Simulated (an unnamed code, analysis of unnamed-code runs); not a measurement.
Entries from a set of simulations; values are calculated unless marked as measured.

### Can an added hole hop between Cl atoms in CsNiCl3 (P6_3/mmc)?

The cell holds 60 atoms: 12 Cs, 12 Ni and 36 Cl. Its edges and angles: a = 12.332 Å, b = 12.332 Å, c = 11.762 Å, α = 90.0°, β = 90.0°, γ = 120.0°. It derives from CsNiCl3 (space group P6_3/mmc). Nearest the centre at fractional (0.743, 0.486, 0.250): Cl30 at 1.72 Å, Ni9 at 1.75 Å, Cl27 at 2.01 Å, Cl20 at 2.80 Å, Cl24 at 2.85 Å, Cs3 at 3.34 Å, Cs4 at 3.36 Å, Ni42 at 3.38 Å. The cell carries charge +1.

| Property | Result |
| --- | --- |
| method | plane-wave PAW DFT, PBEsol+U; relaxation of all atoms of a supercell at fixed charge in a uniform background; PAW set soft_1 (and 3 further levels or steps) |
| program | unnamed code and analysis of the unnamed code runs 0.2.0 |
| settings of one run | cutoff 420 eV, 1×1×1 k-mesh, smearing width 0.01 eV, sites (29, 26), host order antiferromagnetic in the unit cell, high spin, PAW set soft 1, cell from the host's, relaxed in a run of its own, Hubbard terms Ni d U_eff 5 eV; Cl p U_eff 5 eV |
| cost | 14 runs, 38 min in all on 8 threads of Arm Neoverse V2, shared host (the runs of this entry) |
| notes | The cell carries charge +1 in a uniform background. The run is spin-polarised, with a total moment of 1.00 μB a cell (absolute 24.41). One k-point samples the zone, so gaps and level spacings can miss the band edges. A straight line need not be the lowest path, so the true barrier at this U can be lower, or higher if the ends can still break their symmetry; the top can also fall between the computed points, which would raise it. The magnetic order was assumed and need not be the ground state. The total moment is locked, so a carrier of the other spin direction was not tried. Limits: sampling at the zone centre alone can move energies of charged and open-shell states by tenths of an eV or more in cells of this size; gap and trapping depend on the U chosen (Ni d 5.0 eV, Cl p 5.0 eV); spin–orbit coupling, which can matter with heavy atoms, is left out. |
| barrier forward | 0.46 eV |
| barrier backward | 0.46 eV |
| distance of the two sites without the carrier | 3.50 Å |
| carrier at the midpoint | on one site |

On this line the hole must cross 0.46 eV to hop 3.50 Å; both ends have the same energy within 0.005 eV. At the midpoint the lowest state found keeps the carrier on one site, so the two localised curves cross in a cusp. This suggests weak coupling and a hop slower than the barrier alone implies, though U itself penalises the shared state. The start with the carrier shared fell onto one site.

[Hosts, paths, dates, database ids (printed as entryN), source tags and the programs' standing remarks are cut or masked in the printed files.]
